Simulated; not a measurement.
# Sc_Al (+1) in a 72-atom cell of AlN (P6_3mc), part 2 of 2

How does the lattice of AlN (P6_3mc) respond to Sc_Al at charge +1, and which states lie at the filling edge? The model is a cell of 72 host atoms with 1 Al taken out and 1 Sc put in.

Plane-wave PAW DFT, r2SCAN; relaxation and single points of a defect supercell at fixed charge in a uniform background.

So far: The starting structure; Relaxing the atoms, r2SCAN.

### 3. Single point

Level of this step: plane-wave PAW DFT, r2SCAN; single point of a charged defect supercell on the structure relaxed with r2SCAN; PAW set soft_1.

The relaxed structure is kept and the sampling changed to a 2×2×2 shifted mesh. This run also reports how far each state near the gap is spread, and the spin density at the nuclei.

The sampling is now a 2×2×2 shifted mesh.

qp1_M1.point/input.yaml reads:

```yaml
crystal:
  checkpoint: "../qp1_M1.relax.run"
  host: checkpoint
total_charge: 1
basis:
  ecutwfc: 500
  xc_grid: 2
hamiltonian:
  xc: r2scan
  pseudopotentials: { kind: paw, paw: { folder: soft_1 } }
kpoints:
  mp_grid: { grid: [2, 2, 2], shift: [0.5, 0.5, 0.5] }
magnetization:
  spin_polarized: true
  initial_magnetization: 1
  spin_locking: { lock_magnetization: hard }
scf:
  occupations: { method: fermi_dirac, width: 0.01 }
  max_iter: 60
output:
  forces: true
  eigenvalues: true
  charged_corrections:
    epsilon: [4.49, 4.49, 4.72]
    static_epsilon: [8.15, 8.15, 9.65]
    defect_position: [0.444444, 0.555556, 0.499602]
  eigenstates: { localisation: true }
  populations: true
  efg: {}
  band_densities: [{ bands: [v1, v1] }, { bands: [c1, c1] }]
  write_density: true
  write_potential: true
  volumetric_format: npy
  elf: true
checkpoint:
  read: "../qp1_M1.relax.run"
  write: "../qp1_M1.point.run"
  compress: false
  write_wavefunctions: false
  write_every: 100000
```

The run is started by

```console
> dft run input.yaml --threads 4 --pin off --max-ram 7536MiB --backend cpu --events-out ev --progress --plain --runs-dir out
```

Numbers of over 12 decimals in the logs are rounded to 6 here.

What it wrote:

```text
[...]
crystal.checkpoint: the structure is that of <dir>, a `relax` run, at its step 6: its result, under r2scan at a charge of 1 e; 72 atoms read, 0 with a starting moment; crystal.structure_sha256 for this input is
[...]
Crystal: 72 atoms, lattice volume = 748.907 Å³
Basis set: ecut = 500 eV, 18913 PW (Γ), exchange–correlation on 144×144×150 points (8 copies of the dense FFT grid, shifted against one another)
Bands: 220, of which v1, the nominal top of the filled ones, is band 148 counted from 1 (147 counted from 0)
Symmetry: 1 space group operations
[...]
k-points: 4 of 8 (time reversal used)
[...]
Stability of the state it starts from, as read at its close in the collinear treatment: not read, because the mixer in use, unlike msr1, does not test its closes by its own steps (another_mixer); its run was given moments
Starting moments: Σ|m| = 1 μB on 72 of 72 sites; this step starts from the density that it was given
[...]
SCF iter  11: F=-35032.325488 eV  HF=-35032.325488 eV  |F-HF|=1.43e-9  |Δ(HF+E_count)|=   1.33e-8  Δρ=7.17e-7 (↑6.19e-7 ↓7.17e-7)  dr2=9.46e-9  dr2_τ=1.26e-10  dr2_m=2.48e-10  M=1.000 μB ∫|m|=1.128 μB  ethr=1.55e-11  ⟨swp⟩=5.8  Hψ=6622  notcnv=0
SCF 1 converged in 11 iterations: F = -35032.325488 eV  dr2 = 9.46e-9
[...]
this state was not tested for a lower state beside it, because the mixer in use, unlike msr1, does not test its closes by its own steps (another_mixer; see scf.mixing.algorithm and scf.lower_state_search)
SCF converged after 11 iterations
Magnetization: 1.0000 μB (148.0000 up, 147.0000 down)
Absolute magnetization: 1.1306 μB (∫|ρ↑−ρ↓|, with the PAW one-centre terms)
[...]
Per-site moments (μB) at R_I (Å): [(0.000195735, 0.776011), (0.000226603, 0.768542), (0.020185, 0.778927), [... 69 left out ...]
Free energy (F): -35032.325488 eV
[...]
Internal energy: -35032.322403 eV  (E = F + TS)
E sigma→0 (E₀):  -35032.323945 eV
Entropy (-TS):   -0.003085 eV (-0.043 meV/atom)
Fermi energy:    6.840384 (↑ 9.555543, ↓ 6.838761) eV
[...]
--- Forces (eV/Å), atoms counted from 1 ---
  atom   1  Al     0.05895566    -0.00374772    -0.02771314
  atom   2  Al    -0.00253619     0.06284153    -0.01303217
  [... 6 atoms left out ...]
  atom   9  Al     0.05865572     0.00538520    -0.00623538
  [... 1 atom left out ...]
  atom  11  N      0.00135445    -0.07867073     0.00542326
  [... 1 atom left out ...]
  atom  13  Al     0.07285479     0.01396454    -0.05533599
  [... 20 atoms left out ...]
  atom  34  Sc    -0.06950212     0.10952272    -0.06173144
  atom  35  N      0.11260403    -0.07505635     0.01119714
  atom  36  N     -0.05987668    -0.00033441     0.01172287
  atom  37  Al     0.03080239     0.03665371    -0.00744092
  [... 2 atoms left out ...]
  atom  40  N     -0.05083479     0.00461030     0.03910648
  [... 2 atoms left out ...]
  atom  43  N      0.04326755    -0.11161769     0.04402679
  [... 1 atom left out ...]
  atom  45  Al     0.04900314    -0.02436631     0.02705493
  [... 27 atoms left out ...]
  max |Σ_I F_I| component: 3.37e-3 eV/Å
--- PAW observables at the nuclei: V_zz in 10²¹ V/m², potentials from the cell's mean, atoms counted from 1 ---
  [... 16 lines on atoms farther from the defect left out ...]
  atom   9  Al V_zz =    +0.668466   η = 0.9512   by run symmetry: allowed
            electrostatic potential = -1231.051767 V   contact ρ = 10108.096428 e/Å³   contact ρ_s (e/Å³): all electrons -0.038283, valence -0.037925
  [... 2 lines on atoms farther from the defect left out ...]
  atom  11  N  V_zz =    -2.058098   η = 0.2084   by run symmetry: allowed
[...]
atom  13  Al V_zz =    +0.568801   η = 0.4026   by run symmetry: allowed
[...]
atom  34  Sc V_zz =    +1.903495   η = 0.2190   by run symmetry: allowed
[...]
atom  35  N  V_zz =    -2.110208   η = 0.2275   by run symmetry: allowed
[...]
atom  36  N  V_zz =    +1.082586   η = 0.0416   by run symmetry: allowed
[...]
atom  37  Al V_zz =    +0.603307   η = 0.5790   by run symmetry: allowed
[...]
atom  40  N  V_zz =    -1.020685   η = 0.0284   by run symmetry: allowed
[...]
atom  43  N  V_zz =    -1.955608   η = 0.2453   by run symmetry: allowed
[...]
atom  45  Al V_zz =    +0.635682   η = 0.4995   by run symmetry: allowed
[...]
F Makov-Payne    = n/a  (the rows are of the electrons' constant alone; dft place-levels tells what screens the charge)
[...]
--- Band table (eV; the first three rows and the last of 8) ---
[...]
[... further k-points left out ...]
--- Löwdin populations: 72 sites ---
  site symbol       q [e]    m [muB]
     0     Al      1.8533    -0.0034
     1     Al      1.8674    -0.0036
  [... 6 atoms left out ...]
     8     Al      1.8658    -0.0047
  [... 1 atom left out ...]
    10      N      5.9843     0.0377
  [... 1 atom left out ...]
    12     Al      1.8712    -0.0043
  [... 20 atoms left out ...]
    33     Sc      9.9147     0.0096
    34      N      5.9834     0.0348
    35      N      6.0375     0.0434
    36     Al      1.8717    -0.0043
  [... 2 atoms left out ...]
    39      N      5.9889     0.0488
  [... 2 atoms left out ...]
    42      N      5.9848     0.0445
  [... 1 atom left out ...]
    44     Al      1.8721    -0.0045
  [... 27 atoms left out ...]
  spilling = 0.008042 (of n_electrons = 295.000000)
--- Band densities, each state counted as filled ---
  window                                       electrons  max residual (eV)  cut levels
  bands: [v1, v1]                    1.000000 + 1.000000             5.6e-8           0
  bands: [c1, c1]                    1.000000 + 1.000000             5.7e-5           0
```

Elapsed: 4.3 min, on 4 threads of Intel Xeon Platinum 8259CL at 2.50GHz (Skylake/Cascade Lake), shared host; peak memory 4.7 GiB; 15 min of CPU time.

Under r2SCAN at a 2×2×2 shifted mesh the largest force component on this structure is 0.11 eV/Å, so it isn't at rest in these settings.

States next to the filling edge at the first k-point, on the run's own zero (eigenstates.tsv). The participation number counts the atoms that a state is spread over, of 72; bands count from 0.

| spin | band | energy (eV) | occupation | participation | largest share on | share |
| --- | --- | --- | --- | --- | --- | --- |
| down | 141 | 6.493 | 1.00 | 19.8 | N40 | 0.18 |
| down | 142 | 6.583 | 1.00 | 20.9 | N11 | 0.15 |
| down | 143 | 6.622 | 1.00 | 43.9 | N19 | 0.04 |
| down | 144 | 6.716 | 1.00 | 33.8 | N43 | 0.08 |
| down | 145 | 6.761 | 1.00 | 36.8 | N40 | 0.05 |
| down | 146 | 6.801 | 0.98 | 18.9 | N35 | 0.14 |
| down | 147 | 6.872 | 0.04 | 42.1 | N43 | 0.05 |
| down | 148 | 12.318 | 0.00 | 5.9 | Sc34 | 0.39 |
| down | 149 | 12.417 | 0.00 | 3.9 | Sc34 | 0.49 |
| down | 150 | 12.575 | 0.00 | 3.3 | Sc34 | 0.54 |
| down | 151 | 12.745 | 0.00 | 3.9 | Sc34 | 0.49 |
| up | 142 | 6.521 | 1.00 | 20.8 | N11 | 0.15 |
| up | 143 | 6.585 | 1.00 | 43.5 | N19 | 0.04 |
| up | 144 | 6.648 | 1.00 | 35.8 | N43 | 0.07 |
| up | 145 | 6.679 | 1.00 | 36.7 | N40 | 0.06 |
| up | 146 | 6.741 | 1.00 | 16.0 | N35 | 0.17 |
| up | 147 | 6.787 | 1.00 | 44.5 | N43 | 0.05 |
| up | 148 | 12.308 | 0.00 | 5.9 | Sc34 | 0.40 |
| up | 149 | 12.406 | 0.00 | 3.9 | Sc34 | 0.49 |
| up | 150 | 12.566 | 0.00 | 3.3 | Sc34 | 0.54 |
| up | 151 | 12.735 | 0.00 | 3.9 | Sc34 | 0.49 |
| up | 152 | 12.857 | 0.00 | 10.5 | Sc34 | 0.29 |

Under r2SCAN at the first k-point of a 2×2×2 shifted mesh, the highest filled state is spin down, spread over 19 of 72 atoms, and the lowest empty one, 0.07 eV above it, is spin down, spread over 42 of 72 atoms.

Valence electrons by atom (Löwdin), nearest atoms first, with the excess over far atoms of the same element, which can also hold differences between inequivalent host sites (the log counts sites from 0):

| atom | distance from the centre (Å) | electrons | excess |
| --- | --- | --- | --- |
| Sc34 | 0.05 | 9.915 | - |
| N40 | 2.03 | 5.989 | -0.066 |
| N35 | 2.04 | 5.983 | -0.071 |
| N11 | 2.04 | 5.984 | -0.070 |
| N43 | 2.05 | 5.985 | -0.070 |
| N36 | 3.04 | 6.037 | -0.017 |
| Al45 | 3.10 | 1.872 | 0.019 |
| Al37 | 3.10 | 1.872 | 0.018 |

The atoms' spheres hold 0.82 of the 1 μB, none over 0.04 μB.

Contact couplings A = (2/3) μ0 ge μB gN μN ρs / (2S h), for each element's most abundant magnetic isotope:

| atom | isotope | distance from the centre (Å) | contact spin density (e/Å³) | A (MHz) |
| --- | --- | --- | --- | --- |
| Al45 | 27Al | 3.10 | -0.0440 | -7.6 |
| Al37 | 27Al | 3.10 | -0.0430 | -7.4 |
| Al13 | 27Al | 3.10 | -0.0416 | -7.2 |
| Al41 | 27Al | 3.12 | -0.0413 | -7.1 |
| Al50 | 27Al | 5.38 | -0.0401 | -6.9 |
| Al70 | 27Al | 5.86 | -0.0395 | -6.8 |
| Al42 | 27Al | 3.13 | -0.0386 | -6.7 |
| Al9 | 27Al | 3.12 | -0.0383 | -6.6 |
| Al66 | 27Al | 3.13 | -0.0383 | -6.6 |
| Al38 | 27Al | 4.98 | -0.0375 | -6.5 |

Spin density in the ac plane at fractional y = 0.556, through the centre, with atoms of Al and N and Sc within 0.45 Å of it.

Ten even steps from '0' (-0.001 e/Å³) to '9' (0.051 e/Å³), each cell a mean:
```
00000000000000000000000000
00000000000000000000000000
00000000000000000000000000
00000000000000000000000000
00000000000110000000000000
00111000002761000001210000
01341000002961000002520000
01331000002961000002420000
00331000002641000001320000
00010000001110000000100000
00000000000000000000000000
00000000000000000000000000
00000000000110000000000000
00000000000110000000000000
00000000000000000000000000
00000000000000000000000000
00000000000000000000000000
00221000001431000001210000
01451000002861000002630000
01341000002751000002520000
01341000002641000002520000
00110000000110000000100000
00000000000000000000000000
00000000000000000000000000
```
Columns run along a (9.3 Å), rows up along c (10.0 Å). Atoms in or near the plane, at fractional coordinates: Al at (0.11, 0.50), N at (0.11, 0.19), Al at (0.11, 0.00), N at (0.11, 0.69), Sc at (0.44, 0.49), N at (0.44, 0.19), Al at (0.44, 0.00), N at (0.44, 0.70), Al at (0.78, 0.50), N at (0.78, 0.19), Al at (0.78, 0.00), N at (0.78, 0.69).

Valence density in the ac plane at fractional y = 0.556, through the centre, with atoms of Al and N and Sc within 0.45 Å of it. It is the smooth field of the valence electrons, not physical close to the nuclei.

Values in e/Å³, 13 rows by 16 columns, each cell a mean:
```
0.3 0.1 0.1 0.4 0.5 0.4 0.2 0.1 0.3 0.5 0.5 0.2 0.1 0.2 0.4 0.5
0.2 0.1 0.1 0.2 0.3 0.2 0.1 0.1 0.2 0.2 0.2 0.1 0.1 0.1 0.2 0.3
0.2 0.4 0.3 0.2 0.1 0.2 0.4 0.6 0.3 0.1 0.1 0.3 0.4 0.3 0.2 0.1
0.7 2.4 2.3 0.6 0.2 0.5 2.1 3.0 1.2 0.2 0.3 1.2 2.7 1.7 0.4 0.2
0.5 2.0 1.9 0.5 0.1 0.3 1.2 1.8 0.7 0.2 0.2 0.9 2.3 1.3 0.3 0.1
0.2 0.3 0.3 0.2 0.1 0.2 1.3 2.1 0.6 0.1 0.1 0.2 0.3 0.3 0.1 0.1
0.3 0.1 0.1 0.3 0.3 0.5 4.4 7.1 2.0 0.3 0.3 0.2 0.1 0.1 0.3 0.4
0.3 0.1 0.1 0.3 0.4 0.3 0.8 1.5 0.4 0.3 0.4 0.2 0.1 0.2 0.4 0.4
0.1 0.1 0.1 0.1 0.2 0.1 0.1 0.1 0.1 0.1 0.2 0.1 0.1 0.1 0.2 0.2
0.4 1.2 1.1 0.4 0.1 0.3 1.0 1.4 0.6 0.2 0.2 0.6 1.3 0.8 0.3 0.2
0.8 2.9 2.7 0.6 0.2 0.4 2.1 3.1 1.2 0.2 0.3 1.4 3.2 2.0 0.4 0.2
0.3 0.9 0.8 0.3 0.1 0.2 0.6 0.9 0.4 0.1 0.1 0.5 1.1 0.7 0.2 0.1
0.2 0.1 0.1 0.2 0.2 0.2 0.1 0.1 0.2 0.2 0.2 0.2 0.1 0.1 0.2 0.2
```
Columns run along a (9.3 Å), rows up along c (10.0 Å). Atoms in or near the plane, at fractional coordinates: Al at (0.11, 0.50), N at (0.11, 0.19), Al at (0.11, 0.00), N at (0.11, 0.69), Sc at (0.44, 0.49), N at (0.44, 0.19), Al at (0.44, 0.00), N at (0.44, 0.70), Al at (0.78, 0.50), N at (0.78, 0.19), Al at (0.78, 0.00), N at (0.78, 0.69).

ELF in the ac plane at fractional y = 0.556, through the centre, with atoms of Al and N and Sc within 0.45 Å of it. It is the smooth field of the valence electrons, not physical close to the nuclei.

Ten even steps from '_' (0.02) to '@' (0.85), each cell a mean:
```
%%--____..##%%%%%%##..____--%%%%%%%%++______++%%%%%%
##==____::##%%%%%%**::____==##%%%%##++..__..++%%%%%%
++::____..==******--..____::==****++--..__..--++##**
::________..----::............----::..______..::==--
::--==++==::......--******++--......--==++==--......
##%%%%%%@@%%--..==%%@@%%%%@@##::..++%%%%%%%%%%++..::
@@@@**++@@@@++..++@@%%--++@@@@--::##@@##==%%@@##::--
%%@@==::%%@@++..++@@%%==**@@%%--::##@@**::**@@##::--
**@@@@@@@@##--..--##%%%%%%%%**::..++%%@@%%@@%%++....
--##@@@@%%==..____..::----::..____::**@@@@@@**::____
....::::::..::..__..******==____::....::::::..::::::
++________==**++..==##::==##::::****::__..__::**####
%%::____..##%%##----**==++**::++%%%%++______++%%%%%%
##==____--##%%%%++..==%%##--::**%%##++..__..++%%%%%%
++::____::==**##++..__....__::****++--..__..--++****
::________..--==--..________..--==::..______..::==--
::--====--::......--++**++==::......::======--......
##%%%%%%%%##--..==%%@@%%%%%%##::..++%%%%%%%%%%++..::
@@@@**++@@@@++..++@@@@==**@@@@==::##@@%%==%%@@##::--
%%@@==::%%@@++..++@@%%--++@@%%--::##@@**..**@@##::--
**@@@@%%@@##--..--##@@@@@@@@**::..++%%@@%%@@%%++..::
--##@@@@%%==..__..==%%@@@@**--____::++@@@@@@**::____
....::::::..::::::....::::....::::::..::::::....::::
++________==**####==______..++####**::__..__::**####
```
Columns run along a (9.3 Å), rows up along c (10.0 Å). Atoms in or near the plane, at fractional coordinates: Al at (0.11, 0.50), N at (0.11, 0.19), Al at (0.11, 0.00), N at (0.11, 0.69), Sc at (0.44, 0.49), N at (0.44, 0.19), Al at (0.44, 0.00), N at (0.44, 0.70), Al at (0.78, 0.50), N at (0.78, 0.19), Al at (0.78, 0.00), N at (0.78, 0.69).

From the caveats of place-levels on the r2SCAN run of this state at a 2×2×2 shifted mesh, each cut to its opening words:

- charge +1 (1 μB): it parts from the run at its places by a charge that spreads by about 3.8 Å along one vector (1.7 Å or more is wide), by its potential at epsilon [4.49, 4.49, [...]
- charge +1 (1 μB): a band-filling correction moves a carrier to the host's band edge, which changes its energy by -0.363 eV
- charge +1 (1 μB): its displacements don't fall off away from the defect: farther atoms stand 0.011 Å off the host's places
- charge +1 (1 μB): flagged: stability check not made

### 4. Results

| Quantity | Value |
| --- | --- |
| charge | +1 |
| total moment | 1.00 μB, locked in the input |
| energy gained in the first finished relaxation of this state as set up | 3.08 eV, from the randomly displaced start |
| largest displacement from the ideal sites | 0.16 Å |
| neighbours of Sc34 | N 2.02, N 2.03, N 2.04, N 2.08, N 2.99, Al 3.08, Al 3.08, Al 3.08, Al 3.13, Al 3.13, Al 3.13, Al 3.13, Al 3.13, Al 3.14 Å |
| move of Sc34 off its site | 0.04 Å |
| highest filled state at the first k-point | spin down, spread over 19 of 72 atoms |
| lowest empty state at the first k-point | 0.07 eV above it, spin down, spread over 42 of 72 atoms |

What this shows: At charge +1 the cell relaxes by 3.08 eV from its start (a figure that depends in part on that start) in its first finished relaxation; after the last one (r2SCAN) atoms stand up to 0.16 Å from the ideal sites; at the first k-point the highest filled state is spread over 19 of 72 atoms and the lowest empty one lies 0.07 eV above it. place-levels (r2SCAN) holds charge +1 at 1 μB, and puts (+1/0) at -0.01 eV (with band filling) above the valence top, with a gap of 4.88 eV. The energy fell by 3.076 eV from the randomly displaced start; against the sites as typed, N43 ends farthest off, by 0.16 Å, once the mean shift is taken out. Against a neutral run at the same places, place-levels reads the difference in charge as wide (3.82 Å where it is widest against the cell, wide from 1.72 Å); the carrier so read can be that of either run. Under r2SCAN at a 2×2×2 shifted mesh, the place-levels run that reads this state adds a band-filling term of -0.36 eV, which it does where it finds carriers beyond a band edge of the host. Under r2SCAN the spin or a carrier reads as spread out; as far as it is, those hyperfine couplings shrink as the cell grows and aren't those of a centre alone. What this leaves open: r2SCAN makes the gap too small and tends to spread out bound carriers; force components of up to 0.11 eV/Å remain in a run at the final settings.

[Logs are printed without paths, hosts, clocks, repeated set-up lines and the standing remarks that a program may print on its own settings, such as how far it seeks lower states.]

[Hosts, paths, dates, database ids (printed as entryN), source tags and the programs' standing remarks are cut or masked in the printed files.]

[A defect's name tells the site on which it was built; relaxed atoms can leave that site.]

[For some hosts the program warned that the k-mesh of the response run may be too coarse for force constants and the static dielectric constant; such warnings are not shown here.]
